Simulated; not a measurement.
**Angle-resolved view of the (111) face of fcc Pt (6-atom slab)**

Aim: the bands that angle-resolved photoemission would see on the (111) face of fcc Pt (6-atom slab), and the vacuum level. Spin–orbit coupling is left out of the bands unless a step names it.

What experiments report for this system:
- Work function, clean Pt(111): 5.77 eV (clean metal surface, literature; Literature value cited from prior work). Quoted in “Low-Energy Electron Reflectivity of Graphene on Copper and other Substrates”, 2013, arxiv:1303.2904.
- Core-level shift, Pt 4f7/2 surface component relative to bulk, surface at lower binding energy (clean surface): 0.35 eV (XPS, 200 eV photons; sputtered, oxygen-treated and annealed single crystal; C 1s shows some adsorbed carbon, so the surface may not be perfectly clean). “Upgrade of the SPECIES beamline at the MAX IV Laboratory”, 2021, pmc:7941297.
- Core-level shift, Pt 4f7/2 surface component, magnitude of shift to lower binding energy relative to bulk: 0.41 eV (synchrotron XPS, 125 eV photons; clean Pt(111) single crystal, sharp 1x1 LEED). “Site-dependent charge transfer at the Pt(111)-ZnPc interface and the effect of iodine”, 2014, arxiv:1404.7832.

Program: an electronic-structure code. Level of theory: DFT, PBEsol, plane-wave PAW, scalar-relativistic; PAW set soft_1. Results are calculated unless marked as measured.

## 1. Starting point

The cell holds 6 atoms: 6 Pt. Its edges and angles: a = 2.773 Å, b = 2.773 Å, c = 27.321 Å, α = 90.0°, β = 90.0°, γ = 60.0°. It derives from Pt. How the cell was made: stoichiometric; both faces alike. Regions: L1, 1 atom (1 Pt); L2, 1 atom (1 Pt); L3, 1 atom (1 Pt); mid, 1 atom (1 Pt); rest, 2 atoms (2 Pt). Vacuum lies along c.

## 2. Relaxing the atoms

Levels and vacuum steps follow bond lengths, so the atoms are relaxed first. 2 atoms are held to stand for the bulk.

File input.yaml:

```yaml
crystal:
  lattice:
    - [2.7731313745, 0.0, 0.0]
    - [1.3865656872, 2.4016022183, 0.0]
    - [0.0, 0.0, 27.3212614285]
  atoms:
    - { symbol: Pt, position: [0.0, 0.0, 0.707187751] }
    - { symbol: Pt, position: [0.333333333, 0.333333333, 0.624312651] }
    - { symbol: Pt, position: [0.666666667, 0.666666667, 0.54143755] }
    - { symbol: Pt, position: [0.0, 0.0, 0.45856245] }
    - { symbol: Pt, position: [0.333333333, 0.333333333, 0.375687349] }
    - { symbol: Pt, position: [0.666666667, 0.666666667, 0.292812249] }
kpoints:
  mp_grid: { grid: [12, 12, 1] }
scf:
  occupations: { method: fermi_dirac, width: 0.05 }
  n_extra_bands: 8
hamiltonian:
  xc: pbesol
  pseudopotentials: { kind: paw, paw: { folder: soft_1 }, xc_functional: pbe }
output:
  forces: true
  write_potential: true
  volumetric_format: []
relax:
  f_tol: 0.03
  max_steps: 45
  constraints: [{ sites: [2, 3] }]
```

Started as:

```
$ dft run input.yaml --threads 8 --pin off --max-ram 22528MiB --backend cpu --events-out ev --progress --plain --runs-dir out
```

Numbers of over 12 decimals in the logs are rounded to 6 here.

Output:

```text
scf.n_extra_bands = 8 over 54 filled bands (N_el = 108.0): the run solves 62 bands
Engine: dft, aarch64-unknown-linux-gnu
Pseudopotentials: kind: paw
Pseudopotential: Pt, paw, valence charge 18, recommended cutoff 420 eV (normal), soft_1/Pt.paw
Functional definition: PBEsol
  exchange = pbesol_x
  correlation = pbesol_c
Crystal: 6 atoms, lattice volume = 181.958 Å³
Basis set: ecut = 420 eV, 3607 PW (Γ), exchange–correlation on 40×40×384 points (8 copies of the dense FFT grid, shifted against one another)
Bands: 62, of which v1, the nominal top of the filled ones, is band 54 counted from 1 (53 counted from 0)
Symmetry: 12 space group operations
Space group: P-3m1 (ITA 164), of the structure as read, at distance tolerance 5.7e-5 Å
k-points: 19 of 144
Non-local potential: Pt, projectors of the file, l = 0: 3, l = 1: 2, l = 2: 2, l = 3: 1
PAW form: soft (Blöchl's): semilocal exchange-correlation on the pseudo side does not see the compensation charge
PAW frozen core: Pt, regenerated for the run's functional, and the local potential with it (the file was generated under x = pbe(κ = 0.804, μ = 0.219515), c = pbe(β = 0.066725))
PAW one-centre angular grid: Pt, 590 points (default); XC on 64 Gauss nodes
Initial density: superposition of atomic densities (neutral atoms: chi_scale 0, normalization atom)
Initial wavefunctions: pseudopotential atomic-orbital guess
Functional: x = pbesol(κ = 0.804, μ = 0.123457), c = pbesol(β = 0.046)
SCF iter   1: F=—  HF=-74313.405319 eV  |F-HF|=—  |Δ(HF+E_count)|=         —  Δρ=6.81e-2  dr2=1.27e1  ethr=3.10e-3  ⟨swp⟩=8.2  Hψ=4754  notcnv=0
preconditioner: auto → LDOS  [metal: Δε(μ)=0.045 eV  Ē_g=6.485 eV  σ=0.050 eV  W_gap=0.22  n_scr=20 (ndim 8)  ℏωp=21.3 eV  f_vac=0.465  D(μ)=8.87/eV (n_scr^D=102)  β→1.0]
SCF iter   2: F=—  HF=-74313.167711 eV  |F-HF|=—  |Δ(HF+E_count)|=   2.38e-1  Δρ=6.20e-2  dr2=7.64e0  ethr=3.10e-3  ⟨swp⟩=3.0  Hψ=3150  notcnv=0  defer=16
SCF iter   3: F=—  HF=-74310.908286 eV  |F-HF|=—  |Δ(HF+E_count)|=    2.26e0  Δρ=9.40e-3  dr2=7.68e-1  ethr=3.10e-3  ⟨swp⟩=2.3  Hψ=2412  notcnv=0  defer=19
SCF iter   4: F=—  HF=-74310.867811 eV  |F-HF|=—  |Δ(HF+E_count)|=   4.05e-2  Δρ=4.08e-3  dr2=1.91e-1  ethr=7.11e-4  ⟨swp⟩=2.8  Hψ=2015  notcnv=0  defer=19
SCF iter   5: F=—  HF=-74310.845778 eV  |F-HF|=—  |Δ(HF+E_count)|=   2.20e-2  Δρ=1.96e-3  dr2=1.33e-2  ethr=1.77e-4  ⟨swp⟩=2.4  Hψ=1940  notcnv=0  defer=19
SCF iter   6: F=—  HF=-74310.844528 eV  |F-HF|=—  |Δ(HF+E_count)|=   1.25e-3  Δρ=6.20e-4  dr2=1.54e-3  ethr=1.23e-5  ⟨swp⟩=2.1  Hψ=1826  notcnv=0  defer=19
SCF iter   7: F=—  HF=-74310.844387 eV  |F-HF|=—  |Δ(HF+E_count)|=   1.41e-4  Δρ=3.14e-4  dr2=4.88e-4  ethr=1.43e-6  ⟨swp⟩=2.1  Hψ=1599  notcnv=0  defer=19
SCF iter   8: F=—  HF=-74310.844396 eV  |F-HF|=—  |Δ(HF+E_count)|=   9.04e-6  Δρ=1.64e-4  dr2=1.01e-4  ethr=4.52e-7  ⟨swp⟩=2.1  Hψ=1759  notcnv=0  defer=19
SCF iter   9: F=-74310.844369 eV  HF=-74310.844383 eV  |F-HF|=1.43e-5  |Δ(HF+E_count)|=   1.28e-5  Δρ=6.75e-5  dr2=1.79e-5  ethr=2.08e-8  ⟨swp⟩=11.8  Hψ=11583  notcnv=0
SCF 1 converged in 9 iterations: F = -74310.844369 eV  dr2 = 1.79e-5
  greatest PAW one-centre occupation: 1.000 electrons in one spin orbital (limit 2), on the Pt atom at site 3 (counted from 0), in its partial waves of l = 0
relax step   1: F+E_penalty+E_count = -74310.84436899 eV  Δ(F+E_penalty+E_count) = +0.000e0 eV  max|allowed force component| = 2.087e-1 eV/Å  Δτ_max = 0.0000 Å  (9 SCF iters, dr2 threshold 2.25e-5 eV, accepted)
Initial density: handed on by an earlier stage of this run
Initial wavefunctions: those handed on with the density
iter 1 solved again at ethr=2.91e-5 eV; its pass at ethr=3.10e-3 eV (dr2=3.15e-2 eV) is discarded
SCF iter   1: F=—  HF=-74310.844759 eV  |F-HF|=—  |Δ(HF+E_count)|=         —  Δρ=2.94e-3  dr2=3.24e-2  ethr=2.91e-5  ⟨swp⟩=2.0  Hψ=3621  notcnv=0  defer=19
preconditioner: auto → LDOS  [metal: Δε(μ)=0.008 eV  Ē_g=6.593 eV  σ=0.050 eV  W_gap=0.04  n_scr=20 (ndim 8)  ℏωp=21.3 eV  f_vac=0.464  D(μ)=10.63/eV (n_scr^D=130)  β→1.0]
SCF iter   2: F=—  HF=-74310.843983 eV  |F-HF|=—  |Δ(HF+E_count)|=   7.75e-4  Δρ=1.27e-3  dr2=4.05e-3  ethr=2.91e-5  ⟨swp⟩=2.0  Hψ=1788  notcnv=0  defer=19
SCF iter   3: F=—  HF=-74310.843000 eV  |F-HF|=—  |Δ(HF+E_count)|=   9.84e-4  Δρ=4.84e-4  dr2=3.03e-3  ethr=3.75e-6  ⟨swp⟩=3.1  Hψ=2428  notcnv=0  defer=19
SCF iter   4: F=—  HF=-74310.842772 eV  |F-HF|=—  |Δ(HF+E_count)|=   2.28e-4  Δρ=2.76e-4  dr2=8.60e-4  ethr=2.80e-6  ⟨swp⟩=1.7  Hψ=1443  notcnv=0  defer=19
SCF iter   5: F=—  HF=-74310.843054 eV  |F-HF|=—  |Δ(HF+E_count)|=   2.83e-4  Δρ=8.23e-5  dr2=1.07e-4  ethr=7.96e-7  ⟨swp⟩=2.1  Hψ=1516  notcnv=0  defer=19
SCF iter   6: F=—  HF=-74310.843053 eV  |F-HF|=—  |Δ(HF+E_count)|=   1.09e-6  Δρ=3.65e-5  dr2=6.99e-6  ethr=9.93e-8  ⟨swp⟩=1.7  Hψ=1503  notcnv=0  defer=19
SCF iter   7: F=-74310.843053 eV  HF=-74310.843054 eV  |F-HF|=6.06e-7  |Δ(HF+E_count)|=   2.14e-7  Δρ=1.29e-5  dr2=7.40e-7  ethr=2.52e-9  ⟨swp⟩=12.3  Hψ=10313  notcnv=0
SCF 2 converged in 7 iterations: F = -74310.843053 eV  dr2 = 7.40e-7
relax step   2: F+E_penalty+E_count = -74310.84305301 eV  Δ(F+E_penalty+E_count) = +1.316e-3 eV  max|allowed force component| = 2.542e-1 eV/Å  Δτ_max = 0.0394 Å  (7 SCF iters, dr2 threshold 2.72e-6 eV, rejected (line search))
SCF iter   1: F=—  HF=-74310.847983 eV  |F-HF|=—  |Δ(HF+E_count)|=         —  Δρ=1.49e-3  dr2=1.10e-2  ethr=7.29e-5  ⟨swp⟩=3.3  Hψ=2336  notcnv=0  defer=19
preconditioner: auto → LDOS  [metal: Δε(μ)=0.018 eV  Ē_g=6.592 eV  σ=0.050 eV  W_gap=0.09  n_scr=20 (ndim 8)  ℏωp=21.3 eV  f_vac=0.464  D(μ)=10.81/eV (n_scr^D=130)  β→1.0]
SCF iter   2: F=—  HF=-74310.847667 eV  |F-HF|=—  |Δ(HF+E_count)|=   3.16e-4  Δρ=6.06e-4  dr2=8.94e-4  ethr=1.02e-5  ⟨swp⟩=2.2  Hψ=1850  notcnv=0  defer=19
SCF iter   3: F=—  HF=-74310.847516 eV  |F-HF|=—  |Δ(HF+E_count)|=   1.51e-4  Δρ=3.18e-4  dr2=1.07e-3  ethr=8.28e-7  ⟨swp⟩=2.9  Hψ=2499  notcnv=0  defer=19
SCF iter   4: F=—  HF=-74310.847398 eV  |F-HF|=—  |Δ(HF+E_count)|=   1.18e-4  Δρ=9.80e-5  dr2=6.31e-5  ethr=8.28e-7  ⟨swp⟩=2.1  Hψ=1730  notcnv=0  defer=19
SCF iter   5: F=—  HF=-74310.847730 eV  |F-HF|=—  |Δ(HF+E_count)|=   3.32e-4  Δρ=5.07e-5  dr2=1.73e-5  ethr=5.84e-8  ⟨swp⟩=2.5  Hψ=2004  notcnv=0  defer=19
SCF iter   6: F=—  HF=-74310.847727 eV  |F-HF|=—  |Δ(HF+E_count)|=   2.29e-6  Δρ=1.87e-5  dr2=1.79e-6  ethr=1.61e-8  ⟨swp⟩=2.4  Hψ=1877  notcnv=0  defer=19
SCF iter   7: F=—  HF=-74310.847727 eV  |F-HF|=—  |Δ(HF+E_count)|=   2.74e-8  Δρ=8.08e-6  dr2=4.95e-7  ethr=1.65e-9  ⟨swp⟩=1.8  Hψ=1512  notcnv=0  defer=19
SCF iter   8: F=-74310.847727 eV  HF=-74310.847727 eV  |F-HF|=6.25e-8  |Δ(HF+E_count)|=   2.19e-8  Δρ=4.09e-6  dr2=8.41e-8  ethr=9.26e-11  ⟨swp⟩=9.7  Hψ=9339  notcnv=0
SCF 3 converged in 8 iterations: F = -74310.847727 eV  dr2 = 8.41e-8
relax step   3: F+E_penalty+E_count = -74310.84772734 eV  Δ(F+E_penalty+E_count) = -3.358e-3 eV  max|allowed force component| = 3.702e-3 eV/Å  Δτ_max = 0.0195 Å  (8 SCF iters, accepted)
NSCF: frozen V_eff on 19 k-points
the band table was solved once a step of the walk had ended and its energy, with any forces and stress, was formed, with the checks that follow a solve (5781 applications of the Hamiltonian). They found nothing against the state; the energy, forces and stress were not computed again (output.eigenvalues in the input reference)
WARN: The output density's exchange-correlation potential varies sharply where the density is thin. Do not read a vacuum level from v_tot or v_xc, or from such a field of the output density. On a cell that repeats whose density bears no net charge and no dipole along the vacuum's axis use v_es (v_loc + v_h of the components); under efield.dipole_correction with no amplitude use v_es + v_field, which holds any externa [...]
SCF converged after 8 iterations
Free energy (F): -74310.847727 eV
Harris-Foulkes:  -74310.847727 eV  (|F-HF|=6.25e-8)
Internal energy: -74310.759472 eV  (E = F + TS)
E sigma→0 (E₀):  -74310.803600 eV
Entropy (-TS):   -0.088255 eV (-14.709 meV/atom)
Fermi energy:    8.563713 eV
--- Per-component energies (eV) ---
  E_band       = -2352.023628
  E_kinetic    = 3576.980923
  E_local      = -195281.196875  (includes V_loc(G=0)·N_el)
  E_nonlocal   = 1243.110735
  E_hartree    = 95825.204980
  E_xc         = -1383.114895
  E_vxc        = -1621.405425  (∫ρ·V_xc dr)
  E_paw        = -56075.068040  (= ΣΔE_a)
  E_vpaw       = -1919.936998  (= ΣTr[D̂ρ^β])
  E_aug_tail   = 0.006853  (compensation charges beyond the density's cutoff)
  E_ewald      = 77781.594660
  E_core_change = 1.722187  (= ΣΔE_core)
  E_smearing   = -0.088255  (= −TS)
  E_closure    = 0.000000  (closes the sum)
  Σ components = -74310.847727   (vs F -74310.847727, Δ=0.00e0)
--- Forces (eV/Å), atoms counted from 1 ---
  atom   1  Pt     0.00000000    -0.00000000     0.00234124
  atom   2  Pt    -0.00000000    -0.00000000     0.00370243
  atom   3  Pt     0.00000000     0.00000000    -0.12382103
  atom   4  Pt    -0.00000000    -0.00000000     0.12382103
  atom   5  Pt     0.00000000     0.00000000    -0.00370243
  atom   6  Pt    -0.00000000     0.00000000    -0.00234124
  max |Σ_I F_I| component: 3.30e-17 eV/Å
--- Band table (eV; the first three rows and the last of 19) ---
  k-point 0: bands = [... 50 lower, 6.9629, 7.3056, 7.3056, 7.8060, 7.8060, 8.3569, 8.3569, 8.5209, ... 4 higher]
  k-point 1: bands = [... 50 lower, 7.0168, 7.3260, 7.3408, 7.5151, 7.7655, 7.8103, 8.3629, 8.4698, ... 4 higher]
  k-point 2: bands = [... 50 lower, 6.8689, 6.9932, 7.3051, 7.3711, 7.8122, 8.1733, 8.3733, 8.6536, ... 4 higher]
  k-point 18: bands = [... 50 lower, 8.1544, 8.3281, 8.3281, 8.3911, 13.1180, 13.1669, 13.1669, 13.8422, ... 4 higher]
--- Relaxed structure (3 steps of the walk, 2 accepted, 0 SCFs on fresh bases) ---
  F+E_penalty+E_count = -74310.84772734 eV   max|allowed force component| = 3.702e-3 eV/Å
  atoms:
    - { symbol: Pt, position: [0, 0, 0.706890] }
    - { symbol: Pt, position: [0.333333, 0.333333, 0.623599] }
    - { symbol: Pt, position: [0.666667, 0.666667, 0.541438] }
    - { symbol: Pt, position: [0.0, 0.0, 0.458562] }
    - { symbol: Pt, position: [0.333333, 0.333333, 0.376401] }
    - { symbol: Pt, position: [0.666667, 0.666667, 0.293110] }
```

Wall time 5.3 s (8 threads of Arm Neoverse V1, shared host); peak memory 0.8 GiB.

The steps of the relaxation:

```csv
step,energy less that of the first step (eV),largest force component (eV/Å)
1,0.0000,0.2087
2,0.0013,0.2542
3,-0.0034,0.0037
```

Relaxation step 2 was tried and not accepted.

Forces are held to the 12 operations that the run works with; a distortion that breaks them can't arise in this run.

The atoms that moved most (Å):

```csv
atom,dx,dy,dz,length
Pt2,0.000,0.000,-0.019,0.019
Pt5,0.000,0.000,0.019,0.019
Pt1,0.000,0.000,-0.008,0.008
Pt6,0.000,0.000,0.008,0.008
```

The relaxed structure:

```xyz
6
Lattice="2.7731 0.0000 0.0000 1.3866 2.4016 0.0000 0.0000 0.0000 27.3213" Properties=species:S:1:pos:R:3
Pt    0.0000    0.0000   19.3131
Pt    1.3866    0.8005   17.0375
Pt    2.7731    1.6011   14.7928
Pt    0.0000    0.0000   12.5285
Pt    1.3866    0.8005   10.2837
Pt    2.7731    1.6011    8.0081
```

This step gave:

* free energy: -74310.8477 eV
* energy at zero smearing: -74310.8036 eV
* smearing term TS: 0.08825 eV
* Fermi energy: 8.564 eV
* symmetry operations: 12
* work function, upper face: 5.857 eV
* work function, lower face: 5.857 eV

The relaxation ends 0.6 meV an atom lower, with a largest force component of 0.0037 eV/Å on the free atoms.

(Continued in part 2 of 3.)

[Logs are printed without paths, hosts, clocks, repeated set-up lines and the standing remarks that a program may print on its own settings, such as how far it seeks lower states.]

[Hosts, paths, dates, database ids (printed as entryN), source tags and the programs' standing remarks are cut or masked in the printed files.]

[Maps of the electrostatic potential energy from the program leave out the sawtooth potential of an applied field or a dipole correction, so their vacuum need not be flat; work functions include it.]
